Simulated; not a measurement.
# CdCu2GeSe4: unfolded bands, part 2 of 2

How much of the parent's band structure survives the superstructure in CdCu2GeSe4? Spin–orbit coupling is left out of the bands unless a step names it.

DFT, r2SCAN, plane-wave PAW, default files, scalar-relativistic.

So far: Set-up; Unfolding onto the small cell.

### Step 2. Unfolding onto the small cell (continued)

Shapes are the site's partial DOS without matrix elements, which overweights lines from ligand s bands. Table of intensity by emission energy less the core level's binding energy, zero at the valence-band maximum; read off at these points; 7 of 11 lines; values in % of the unpolarised maximum:

```csv
emission energy less the core level's binding energy (eV),Se K-beta valence,"Se K-beta valence, E along x","Se K-beta valence, E along y","Se K-beta valence, E along z",Se L3-N1,Ge K-beta valence,"Ge K-beta valence, E along x"
-27.0,0.526,0.527,0.527,0.524,0.299,0.603,0.588
-26.0,0.585,0.585,0.585,0.584,0.384,0.685,0.667
-25.0,0.609,0.612,0.612,0.605,0.368,0.769,0.748
-24.0,0.653,0.657,0.657,0.647,0.426,0.884,0.856
-23.0,0.719,0.722,0.722,0.711,0.522,1.04,1.00
-22.0,0.802,0.806,0.806,0.794,0.660,1.24,1.19
-21.0,0.904,0.908,0.908,0.896,0.865,1.52,1.46
-20.0,1.03,1.03,1.03,1.02,1.19,1.93,1.84
-19.0,1.19,1.19,1.19,1.19,1.74,2.57,2.43
-18.0,1.41,1.41,1.41,1.41,2.80,3.65,3.42
-17.0,1.72,1.71,1.71,1.74,5.35,5.79,5.36
-16.0,2.24,2.20,2.20,2.31,14.9,10.9,9.96
-15.0,2.92,2.85,2.85,3.07,52.0,25.5,23.0
-14.0,3.33,3.27,3.27,3.44,99.6,45.6,42.6
-13.0,3.83,3.82,3.82,3.85,37.9,29.4,28.4
-12.0,4.94,4.97,4.97,4.89,9.92,13.9,13.4
-11.0,7.23,7.32,7.32,7.07,4.81,9.59,9.26
-10.0,11.9,12.0,12.0,11.6,4.51,10.0,9.60
-9.0,17.4,17.1,17.1,18.0,7.38,13.1,12.5
-8.0,20.8,20.3,20.3,21.9,5.20,17.7,17.2
-7.0,30.1,30.1,30.1,30.1,2.02,32.9,31.9
-6.0,54.7,55.1,55.1,53.9,2.10,71.8,70.8
-5.0,83.8,84.6,84.6,82.1,3.17,99.9,102
-4.0,99.4,101,101,96.2,2.80,76.5,78.4
-3.8,99.9,101,101,96.9,2.61,69.1,70.9
-3.7,99.7,101,101,96.8,2.51,65.5,67.3
-3.0,89.0,89.6,89.6,87.8,2.05,45.4,47.5
-2.0,64.1,64.6,64.6,62.9,3.12,35.0,38.2
-1.0,51.3,52.4,52.4,49.1,3.76,28.2,32.3
0.0,34.6,35.9,35.9,32.1,1.48,16.0,18.6
1.0,18.4,19.1,19.1,17.2,0.568,8.36,9.46
```

The spectra weight each projected shell by its atomic cross section (Dirac–Hartree–Slater) and angular factor, for linear light with the analyser at 10° from the polarisation. Broadening, on top of any smearing of the DOS itself: a Gaussian of 0.45 eV and a Lorentzian of 0.2 eV plus 0 times the binding energy (full widths), Fermi edge at 300 K. Curves are cut 10 eV under the photon energy, above any shell that the free atom's threshold puts out of reach, or at the lower edge of the window: 11.2 eV at 21.2 eV, 27.8 eV at 150 eV, 27.8 eV at 1486.7 eV and 27.8 eV at 9251.7 eV. A star in tables and legends marks shells that hold the states left over by the projection (0.8 % of the filled ones), a stand-in for orbitals that the files don't project on. Dipole terms alone, which is rough above 3 keV; no background, satellites or final-state effects.

Share of each shell in the spectrum's area (%), by photon energy:

```csv
shell,21.2 eV,150 eV,1486.7 eV,9251.7 eV
Cd 5s,0.0,0.1,0.4,2.5
Cd 4d,6.5,0.6,30.4,11.2
Se 4s,0.0,3.0,12.0,53.6
Se 4p,81.1,2.8,17.6,19.0
Ge 4s,0.0,0.4,1.5,6.5
Ge 4p,2.6,0.2,1.1,1.0
Ge 3d,0.0,36.3,20.4,2.5
Cu 4s,0.1,0.1,0.5,2.0
Cu 3d,9.6,56.5,16.0,1.6
```

Cross sections used, in Mb an electron:

```csv
shell,21.2 eV,150 eV,1486.7 eV,9251.7 eV
Cd 5s,0.0084,0.012,3.6e-4,1.0e-5
Cd 4d,0.96,0.037,0.0026,6.4e-6
Se 4s,-,0.040,0.0011,2.4e-5
Se 4p,2.0,0.021,6.9e-4,4.9e-6
Ge 4s,0.0022,0.028,7.4e-4,1.6e-5
Ge 4p,0.73,0.012,3.6e-4,2.3e-6
Ge 3d,-,0.63,0.0019,1.7e-6
Cu 4s,0.027,0.011,2.8e-4,5.4e-6
Cu 3d,0.80,0.44,8.0e-4,5.7e-7
```

States with weight above 0.08 nearest the zero at Γ of the zone, within the window kept, -9.5 to 6.8 eV (levels that the program groups as degenerate share a row):

```csv
E (eV),"weight, total"
-3.33,0.50
-2.79,0.55
-1.96,0.48
-1.91,0.47
-0.02,0.72
0.00,1.37
0.25,0.68
2.02,0.10
3.17,0.13
3.34,0.25
```

States with weight above 0.08 nearest the zero at X of the zone, within the window kept, -9.5 to 6.8 eV (levels that the program groups as degenerate share a row):

```csv
E (eV),"weight, total"
-2.51,0.14
-2.51,0.15
-2.31,0.33
-1.87,0.50
-1.79,0.54
-1.79,0.42
-1.32,0.18
-1.25,0.48
1.64,0.26
2.33,0.79
```

States with weight above 0.08 nearest the zero at U of the zone, within the window kept, -9.5 to 6.8 eV (levels that the program groups as degenerate share a row):

```csv
E (eV),"weight, total"
-2.00,0.39
-1.96,0.32
-1.90,0.24
-1.74,0.20
-1.68,0.24
-1.55,0.47
-1.28,0.34
-1.16,0.19
1.59,0.14
2.53,0.47
```

States with weight above 0.08 nearest the zero at K of the zone, within the window kept, -9.5 to 6.8 eV (levels that the program groups as degenerate share a row):

```csv
E (eV),"weight, total"
-2.91,0.40
-1.97,0.09
-1.79,0.39
-1.78,0.45
-1.50,0.08
-1.23,0.36
-0.77,0.23
-0.17,0.26
1.37,0.22
2.66,0.33
```

### Step 3. What came out

| Quantity | Value |
| --- | --- |
| least gap of the main run, on its meshes and path | 0.25 eV |
| valence top among the solved points | 0.00 eV, weight 0.69 at (0.00, 0.00, 0.00) of the small cell's zone |
| conduction bottom among the solved points | 0.25 eV, weight 0.68 at (0.00, 0.00, 0.00) of the small cell's zone |
| weight of the stored levels near the edges (6 eV each way at most) held by levels of under half a state | 76 %, in 26.7 levels a point |
| strongest listed peak within 13 eV of the zero, at 1486.7 eV | 9.0 eV binding, mostly Cd 4d |
| strongest listed peak within 13 eV of the zero, at 21.2 eV | 3.6 eV binding, mostly Se 4p |
| Cd 4d centre of the filled part | -8.93 eV (10.0 states an atom) |

**Reading.** In CdCu2GeSe4, 1 % of the unfolded weight of the stored levels near the edges (6 eV each way at most) lies in levels of weight 0.8 or more, which follow one band of the small cell, and 76 % in levels under 0.5; close or degenerate levels can share a band's weight without a visible splitting, and the cell has a gap of 0.25 eV. At 21.2 eV the valence spectrum has its highest listed peaks within 10.8 eV at 0.7 eV (Se 4p), 1.7 eV (Se 4p), 3.6 eV (Se 4p), 4.5 eV (Se 4p) and 9.1 eV (Cd 4d). At 1486.7 eV the valence spectrum has its highest listed peaks within 13 eV at 1.8 eV (Cu 3d) and 9.0 eV (Cd 4d). The shell named is the one with most of the intensity, cross sections included, not always the one with most states there. In the main run, from 1486.7 eV towards hard X-rays the Se 4s share grows by 42 points, as its cross section falls more slowly with photon energy than those of the shells it gains on. Semilocal functionals put filled localised shells such as Cd 4d too near the top of the filled states. Spin–orbit coupling is left out, which matters for the heavy atoms here. Semilocal Kohn–Sham gaps are too small. The small cell is a construct: the lattice that results if the sites told apart by the superstructure are taken as alike. No such crystal need exist. Point labels of the unfolded spectra are those of the small cell's ideal zone; band tables of other cells use their own zones, and a strained cell shifts the points a little. In an ordered cell, fractional weights come from the new period, which folds the small cell's bands onto each other and mixes them.

Comparison with the measured values:

```
                  quantity  measured           r2SCAN
band gap (direct gap) (eV)       1.2  0.25 (-0.95 eV)
```

Measured values from arxiv:1311.6753 (2013).

**Verdict.** The band gap is off by -0.95 eV: a clear miss. Local and semilocal functionals usually give gaps below the measured ones. An optical gap can lie under the band gap by the exciton's binding. Zero-point and thermal motion shift the measured gap. No cell relaxation is part of this session.

Cost of the run (SCF, states at listed k-points, bands and DOS, r2SCAN, CdCu2GeSe4, 8 atoms, k-mesh 6×6×6, cutoff 500 eV, dense mesh 10×10×10): 76 s of wall time on 4 threads of Intel Xeon Platinum 8488C (Sapphire Rapids), shared host.

[Logs are printed without paths, hosts, clocks, repeated set-up lines and the standing remarks that a program may print on its own settings, such as how far it seeks lower states.]

[Hosts, paths, dates, database ids (printed as entryN), source tags and the programs' standing remarks are cut or masked in the printed files.]

[Maps of the electrostatic potential energy from the program leave out the sawtooth potential of an applied field or a dipole correction, so their vacuum need not be flat; work functions include it.]
